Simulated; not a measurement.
# Quasiparticle gap of Sr2GaSbO6 (I4/m)

Aim: the quasiparticle gap of Sr2GaSbO6 (I4/m), starting from LDA.

Calculated with an electronic-structure code; LDA, then G0W0 on it, plane waves, PAW.

**1. The starting structure**

Symmetry: I4/m, No. 87, tetragonal system. The conventional cell has a = 5.595 Å, b = 5.595 Å, c = 8.106 Å, α = 90.00°, β = 90.00°, γ = 90.00°. Nearest to Sr lie 12 O at 2.61 to 3.07 Å. Ga has 6 O at 2.00 to 2.04 Å nearest. Nearest to Sb lie 6 O at 2.01 Å. Nearest to O lie 1 Ga at 2.00 Å and 1 Sb at 2.01 Å and 4 Sr at 2.61 to 3.07 Å. O has 1 Sb at 2.01 Å and 1 Ga at 2.04 Å and 4 Sr at 2.80 Å nearest. Farther neighbours and most contacts between anions are not listed.

The cell and positions are those that the Materials Project relaxed with its own functionals (PBE, PBE+U or r2SCAN), kept fixed. At the settings of the band run the largest force is still 0.06 eV/Å. Spin-orbit coupling is left out unless a step names it.

The logs state that the PAW files were generated under PBE.

**2. Bands along the symmetry lines**

Levels along a band path and on the mesh show where this functional puts the band edges.

This step: DFT, LDA, plane waves, PAW; PAW set soft_1.

input.yaml reads:

```yaml
crystal:
  lattice:
    - [-2.797294, 2.797294, 4.052986]
    - [2.797294, -2.797294, 4.052986]
    - [2.797294, 2.797294, -4.052986]
  atoms:
    - { symbol: Sr, position: [0.75, 0.25, 0.5] }
    - { symbol: Sr, position: [0.25, 0.75, 0.5] }
    - { symbol: Ga, position: [0.0, 0.0, 0.0] }
    - { symbol: Sb, position: [0.5, 0.5, 0.0] }
    - { symbol: O, position: [0.791948, 0.708613, 0.500561] }
    - { symbol: O, position: [0.291387, 0.791948, 0.083335] }
    - { symbol: O, position: [0.708613, 0.208052, 0.916665] }
    - { symbol: O, position: [0.208052, 0.291387, 0.499439] }
    - { symbol: O, position: [0.747908, 0.747908, 0.0] }
    - { symbol: O, position: [0.252092, 0.252092, 0.0] }
kpoints:
  mp_grid: { grid: [6, 6, 6] }
  band_path:
    path:
      - [[0.0, 0.0, 0.0], [0.0, 0.0, 0.5], [0.25, 0.25, 0.25], [0.0, 0.5, 0.0], [0.0, 0.0, 0.0], [0.5, 0.5, -0.5], [0.36908746, 0.63091254, -0.36908746]]
      - [[-0.36908746, 0.36908746, 0.36908746], [0.0, 0.0, 0.0]]
      - [[0.0, 0.0, 0.5], [-0.23817492, 0.23817492, 0.5]]
      - [[0.5, 0.5, -0.23817492], [0.5, 0.5, -0.5]]
    npoints: 10
hamiltonian:
  xc: lda
  pseudopotentials: { kind: paw, paw: { folder: soft_1 }, xc_functional: pbe }
scf:
  occupations: { method: fermi_dirac, width: 0.02 }
  n_extra_bands: 7
output:
  eigenvalues: true
  forces: true
  stress: true
  write_density: true
  write_potential: true
  elf: true
  volumetric_format: npy
```

Command:

```
> dft run input.yaml --threads 2 --pin off --max-ram 92160MiB --backend cuda --events-out ev --progress --plain --runs-dir out --devices 1 --max-vram 13GiB
```

Numbers of over 12 decimals in the logs are rounded to 6 here.

The program printed:

```text
scf.n_extra_bands = 7 over 42 filled bands (N_el = 84.0): the run solves 49 bands
GPUs: using 1 of 1 available (devices: 1).
Engine: dft, x86_64-unknown-linux-gnu
Pseudopotentials: kind: paw
Pseudopotential: Sr, paw, valence charge 10, recommended cutoff 420 eV (normal), soft_1/Sr.paw
Pseudopotential: Ga, paw, valence charge 13, recommended cutoff 420 eV (normal), soft_1/Ga.paw
Pseudopotential: Sb, paw, valence charge 15, recommended cutoff 420 eV (normal), soft_1/Sb.paw
Pseudopotential: O, paw, valence charge 6, recommended cutoff 420 eV (normal), soft_1/O.paw
Functional definition: SPW92
  exchange = slater_x
  correlation = pw_c
device memory: the entry about to start is reckoned to put 2.5 GiB on a device that reports 21.8 GiB free (of which the cap on the GPU budget leaves the run 13.0 GiB)
GPU FFT provider: cuFFT
GPU libraries: cuBLAS 13.8.2, cuFFT 12.4.0, cuSOLVER 12.3.4
Crystal: 10 atoms, lattice volume = 126.856 Å³
Basis set: ecut = 420 eV, 2469 PW (Γ)
Bands: 49, of which v1, the nominal top of the filled ones, is band 42 counted from 1 (41 counted from 0)
Symmetry: 8 space group operations
Space group: I4/m (ITA 87), of the structure as read, at distance tolerance 5.0e-5 Å
k-points: 36 of 216
Non-local potential: Sr, projectors of the file, l = 0: 3, l = 1: 2, l = 2: 2
Non-local potential: Ga, projectors of the file, l = 0: 2, l = 1: 2, l = 2: 3, l = 3: 1
Non-local potential: Sb, projectors of the file, l = 0: 2, l = 1: 2, l = 2: 2, l = 3: 1
Non-local potential: O, projectors of the file, l = 0: 2, l = 1: 2, l = 2: 1
PAW form: soft (Blöchl's): semilocal exchange-correlation on the pseudo side does not see the compensation charge
PAW frozen core: Sr, regenerated for the run's functional, and the local potential with it (the file was generated under x = pbe(κ = 0.804, μ = 0.219515), c = pbe(β = 0.066725))
PAW frozen core: Ga, regenerated for the run's functional, and the local potential with it (the file was generated under x = pbe(κ = 0.804, μ = 0.219515), c = pbe(β = 0.066725))
PAW frozen core: Sb, regenerated for the run's functional, and the local potential with it (the file was generated under x = pbe(κ = 0.804, μ = 0.219515), c = pbe(β = 0.066725))
PAW frozen core: O, regenerated for the run's functional, and the local potential with it (the file was generated under x = pbe(κ = 0.804, μ = 0.219515), c = pbe(β = 0.066725))
PAW one-centre angular grid: Sr, 110 points (default); XC on 64 Gauss nodes
PAW one-centre angular grid: Ga, 590 points (default); XC on 64 Gauss nodes
PAW one-centre angular grid: Sb, 590 points (default); XC on 64 Gauss nodes
PAW one-centre angular grid: O, 110 points (default); XC on 64 Gauss nodes
Initial density: superposition of atomic densities (chi_scale 0.1, normalization cell, long waves kept (reshape's long-wave potential 0.00 eV rms))
Initial wavefunctions: pseudopotential atomic-orbital guess
GPU buffer pool allocated for 64000 grid points (all kernels)
GPU transforms: local potential and band sums: pruned to the plane-wave sphere, on 40×40×40
Functional: x = slater, c = lda
SCF iter   1: F=—  HF=-20273.840118 eV  |F-HF|=—  |Δ(HF+E_count)|=         —  Δρ=7.36e-2  dr2=6.74e0  ethr=3.10e-3  ⟨swp⟩=10.4  Hψ=9404  notcnv=0  defer=1
preconditioner: auto → Resta (q_TF=auto, 2.547 Å⁻¹)  ε∞=4.0  [insulator: Δε(μ)=1.894 eV  Ē_g=16.981 eV  σ=0.020 eV  W_gap=1.00  n_scr=26 (ndim 8)  ℏωp=29.5 eV  f_vac=0.000  D(μ)=0.00/eV (n_scr^D=0)  ε∞_Penn≈4.0]
SCF iter   2: F=—  HF=-20271.989231 eV  |F-HF|=—  |Δ(HF+E_count)|=    1.85e0  Δρ=3.66e-2  dr2=1.95e0  ethr=3.10e-3  ⟨swp⟩=4.0  Hψ=3520  notcnv=0  defer=68
SCF iter   3: F=—  HF=-20271.308850 eV  |F-HF|=—  |Δ(HF+E_count)|=   6.80e-1  Δρ=1.77e-2  dr2=2.96e-1  ethr=2.33e-3  ⟨swp⟩=4.5  Hψ=4042  notcnv=0  defer=71
SCF iter   4: F=—  HF=-20271.199283 eV  |F-HF|=—  |Δ(HF+E_count)|=   1.10e-1  Δρ=4.51e-3  dr2=1.88e-2  ethr=3.53e-4  ⟨swp⟩=4.2  Hψ=3446  notcnv=0  defer=71
SCF iter   5: F=—  HF=-20271.196300 eV  |F-HF|=—  |Δ(HF+E_count)|=   2.98e-3  Δρ=1.87e-3  dr2=3.33e-3  ethr=2.24e-5  ⟨swp⟩=4.0  Hψ=3592  notcnv=0  defer=71
SCF iter   6: F=—  HF=-20271.195216 eV  |F-HF|=—  |Δ(HF+E_count)|=   1.08e-3  Δρ=5.44e-4  dr2=3.18e-4  ethr=3.97e-6  ⟨swp⟩=2.1  Hψ=3071  notcnv=0  defer=71
SCF iter   7: F=—  HF=-20271.195218 eV  |F-HF|=—  |Δ(HF+E_count)|=   2.37e-6  Δρ=1.75e-4  dr2=2.92e-5  ethr=3.78e-7  ⟨swp⟩=2.0  Hψ=2677  notcnv=0  defer=71
SCF iter   8: F=—  HF=-20271.195225 eV  |F-HF|=—  |Δ(HF+E_count)|=   6.57e-6  Δρ=6.00e-5  dr2=3.42e-6  ethr=3.48e-8  ⟨swp⟩=2.0  Hψ=2914  notcnv=0  defer=71
SCF iter   9: F=—  HF=-20271.195226 eV  |F-HF|=—  |Δ(HF+E_count)|=   7.04e-7  Δρ=1.69e-5  dr2=2.68e-7  ethr=4.07e-9  ⟨swp⟩=2.1  Hψ=2809  notcnv=0  defer=71
SCF iter  10: F=-20271.195226 eV  HF=-20271.195226 eV  |F-HF|=6.79e-9  |Δ(HF+E_count)|=   6.39e-8  Δρ=3.22e-6  dr2=1.64e-8  ethr=1.19e-10  ⟨swp⟩=22.1  Hψ=17068  notcnv=0
SCF 1 converged in 10 iterations: F = -20271.195226 eV  dr2 = 1.64e-8
  greatest PAW one-centre occupation: 0.999 electrons in one spin orbital (limit 2), on the Sb atom at site 3 (counted from 0), in its partial waves of l = 2
device memory: the entry about to start is reckoned to put 2.1 GiB on a device that reports 33.4 GiB free (of which the cap on the GPU budget leaves the run 13.0 GiB)
NSCF: frozen V_eff on 94 k-points
SCF converged after 10 iterations
Free energy (F): -20271.195226 eV
Harris-Foulkes:  -20271.195226 eV  (|F-HF|=6.79e-9)
Internal energy: -20271.195226 eV  (E = F + TS)
E sigma→0 (E₀):  -20271.195226 eV
Fermi energy:    9.565021 eV
--- Per-component energies (eV) ---
  E_band       = -248.915331
  E_kinetic    = 1751.302104
  E_local      = -5872.553676  (includes V_loc(G=0)·N_el)
  E_nonlocal   = 1113.890857
  E_hartree    = 2456.464788
  E_xc         = -930.619370
  E_vxc        = -1002.320657  (∫ρ·V_xc dr)
  E_paw        = -12422.529204  (= ΣΔE_a)
  E_vpaw       = -1152.164680  (= ΣTr[D̂ρ^β])
  E_aug_tail   = 0.004541  (compensation charges beyond the density's cutoff)
  E_ewald      = -6370.612356
  E_core_change = 3.457091  (= ΣΔE_core)
  E_smearing   = -0.000000  (= −TS)
  E_closure    = 0.000000  (closes the sum)
  Σ components = -20271.195226   (vs F -20271.195226, Δ=0.00e0)
--- Forces (eV/Å), atoms counted from 1 ---
  atom   1  Sr     0.00000000     0.00000000     0.00000000
  atom   2  Sr     0.00000000     0.00000000     0.00000000
  atom   3  Ga     0.00000000    -0.00000000     0.00000000
  atom   4  Sb    -0.00000000    -0.00000000    -0.00000000
  atom   5  O     -0.01106221    -0.01448674     0.00000000
  atom   6  O     -0.01448674     0.01106221     0.00000000
  atom   7  O      0.01448674    -0.01106221     0.00000000
  atom   8  O      0.01106221     0.01448674     0.00000000
  atom   9  O      0.00000000    -0.00000000    -0.05992741
  atom  10  O      0.00000000     0.00000000     0.05992741
  max |Σ_I F_I| component: 6.94e-18 eV/Å
--- Stress (GPa, compression-positive) ---
      -10.749362       0.000000       0.000000
       -0.000000     -10.749362       0.000000
        0.000000      -0.000000     -10.939759
  P = ⅓ Tr σ = -10.8128 GPa (-108.128 kbar)
--- Band table (eV; the first three rows and the last of 36) ---
  k-point 0: bands = [... 38 lower, 8.3307, 8.3307, 8.9368, 8.9368, 10.1453, 14.3518, 14.5937, 14.7209, ... 3 higher]
  k-point 1: bands = [... 38 lower, 8.2489, 8.3978, 8.6240, 8.9395, 10.8339, 14.7627, 15.0058, 15.0202, ... 3 higher]
  k-point 2: bands = [... 38 lower, 8.0288, 8.0496, 8.2221, 8.9309, 12.3129, 15.5993, 15.7652, 15.8771, ... 3 higher]
  k-point 35: bands = [... 38 lower, 7.8916, 8.1095, 8.1095, 8.9026, 13.4380, 15.7789, 15.8671, 16.0599, ... 3 higher]
```

The job ended after 11 s (1 × NVIDIA H100 80GB HBM3 (shared by 6 runs) with 2 threads of AMD EPYC 7R13 (Zen 3), shared host; peak memory 1 GiB).

The column dr2 measures how far the density is from self-consistency, as an energy; F and HF (Harris–Foulkes) agree once it is small.

Numbers from this step:

```
pressure             : -10.81 GPa
filled bands         : 42
gap                  : 1.206 eV
valence top at       : k = (0.000, 0.000, 0.167)
conduction bottom at : Γ
least direct gap     : 1.209 eV
```

Over mesh and path the gap is 1.206 eV, from k = (0.000, 0.000, 0.167) to k = Γ. The least direct gap found is 1.209 eV, at k = Γ. The pressure in this cell is -11 GPa; the cell is kept.

Electronic bands along the path, in eV, zero at the top of the highest nominally filled band:

```csv
point,band 39,band 40,band 41,band 42,band 43,band 44,band 45,band 46
Γ,-0.61,-0.61,0.00,0.00,1.21,5.41,5.65,5.78
halfway,-0.78,-0.63,-0.58,0.00,2.59,6.23,6.48,6.51
X,-1.11,-1.08,-0.84,-0.02,4.32,7.14,7.14,7.36
halfway,-1.09,-0.91,-0.87,-0.15,4.43,6.39,7.28,7.75
P,-1.06,-0.90,-0.48,-0.48,4.57,5.93,7.56,7.56
halfway,-0.88,-0.83,-0.43,-0.40,4.16,5.29,7.31,7.38
N,-0.58,-0.56,-0.49,-0.39,3.78,4.77,7.06,7.17
halfway,-0.63,-0.52,-0.29,-0.18,2.26,5.73,6.02,6.49
Γ,-0.61,-0.61,0.00,0.00,1.21,5.41,5.65,5.78
halfway,-0.77,-0.50,-0.50,-0.29,2.72,6.07,6.35,6.51
M,-1.05,-0.83,-0.83,-0.04,4.50,6.84,6.93,7.12
halfway,-0.99,-0.90,-0.81,-0.09,4.55,6.64,6.92,7.03
S,-1.00,-0.77,-0.73,-0.21,4.58,5.92,7.14,7.18
jump to S0,-1.00,-0.77,-0.73,-0.21,4.58,5.92,7.14,7.18
halfway,-0.60,-0.51,-0.47,-0.16,2.63,5.99,6.45,6.51
Γ,-0.61,-0.61,0.00,0.00,1.21,5.41,5.65,5.78
jump to X,-1.11,-1.08,-0.84,-0.02,4.32,7.14,7.14,7.36
halfway,-1.08,-1.04,-0.81,-0.12,4.44,6.45,7.44,7.46
R,-1.02,-0.96,-0.48,-0.40,4.64,6.00,7.33,7.54
jump to G,-1.02,-0.96,-0.48,-0.40,4.64,6.00,7.33,7.54
halfway,-0.89,-0.87,-0.83,-0.15,4.59,6.43,6.98,7.14
M,-1.05,-0.83,-0.83,-0.04,4.50,6.84,6.93,7.12
```

Electrostatic potential energy in the ac plane of the conventional cell at fractional y = 0.000, with atoms of Sr and Ga and Sb and O within 0.2 Å of it. With pseudopotentials it is smooth inside the atoms' cores, unlike the true potential.

Ten even steps from '0' (-110 eV) to '9' (15 eV), each cell a mean:
```
998999999999999
999999999999989
999999988999999
899998634799998
679997100589986
579997100589986
789998534799997
899999888999998
678999999999976
667999999999866
667999999999866
668999999999876
789999999999987
899999877899998
689998301699996
579997100489986
689998301699997
899999767899999
899999999999998
999999999999999
998999999999999
```
Columns run along a (5.6 Å; values clipped at the 3rd and 97th percentile), rows up along c (8.1 Å), edges of the conventional cell, whose origin can differ from the input's. Atoms in or near the plane, at fractional coordinates: Sr at (0.50, 0.75), Sr at (0.50, 0.25), Ga at (0.00, 0.00), Sb at (0.00, 0.50), O at (0.00, 0.75), O at (0.00, 0.25).

Valence density in the ac plane of the conventional cell at fractional y = 0.000, with atoms of Sr and Ga and Sb and O within 0.2 Å of it. It is the smooth field of the valence electrons, not physical close to the nuclei.

Values in e/Å³, 21 rows by 15 columns, each cell a mean:
```
19  4  0  0  0  0  0  0  0  0  0  0  0  1 12
 2  1  0  0  0  0  0  0  0  0  0  0  0  0  1
 1  0  0  0  0  0  0  1  1  0  0  0  0  0  0
 2  1  0  0  0  1  2  2  2  1  0  0  0  1  2
 6  3  1  0  0  1  2  2  2  2  1  0  0  1  5
 7  3  1  0  0  1  2  2  2  2  1  0  0  2  5
 2  1  0  0  0  1  2  2  2  1  0  0  0  1  2
 1  1  0  0  0  0  0  1  1  0  0  0  0  0  1
 3  1  0  0  0  0  0  0  0  0  0  0  0  1  2
10  5  1  0  0  0  0  0  0  0  0  0  0  2  8
14  6  1  0  0  0  0  0  0  0  0  0  1  3 11
 6  3  1  0  0  0  0  0  0  0  0  0  0  1  5
 1  1  0  0  0  0  0  0  0  0  0  0  0  0  1
 1  1  0  0  0  0  1  1  1  1  0  0  0  0  1
 4  2  1  0  0  1  2  3  2  1  0  0  0  1  3
 7  3  1  0  0  1  2  2  2  2  1  0  0  2  6
 4  2  0  0  0  1  2  2  2  2  0  0  0  1  3
 1  1  0  0  0  0  1  1  1  1  0  0  0  0  1
 1  0  0  0  0  0  0  0  0  0  0  0  0  0  1
 6  2  0  0  0  0  0  0  0  0  0  0  0  1  4
33  6  1  0  0  0  0  0  0  0  0  0  0  2 20
```
Columns run along a (5.6 Å), rows up along c (8.1 Å), edges of the conventional cell, whose origin can differ from the input's. Atoms in or near the plane, at fractional coordinates: Sr at (0.50, 0.75), Sr at (0.50, 0.25), Ga at (0.00, 0.00), Sb at (0.00, 0.50), O at (0.00, 0.75), O at (0.00, 0.25).

[end of part 1 of 3]

[Paths, hosts, dates, memory and timing lines, banners, echoed tables and standing remarks are left out of the program output.]

[Logs are printed without paths, hosts, clocks, repeated set-up lines and the standing remarks that a program may print on its own settings, such as how far it seeks lower states.]

[Runs of the session that timed out or met a known fault of the program may be left out.]

[Cells called generated may have been cut or substituted from an entry of the Crystallography Open Database or the Materials Project.]

[Hosts, paths, dates, database ids (printed as entryN), source tags and the programs' standing remarks are cut or masked in the printed files.]

[Where an RPA ε∞ is given, it is that of the G0W0 mesh and is not shown converged in it. Names of k-points follow the symmetry that the program found, which can be lower than the space group named. Band edges on a path are those of the sampled points; other points can move an edge, and change direct to indirect where valleys lie close.]

[Hybrid gaps are those of their k-mesh and are not shown converged in it.]
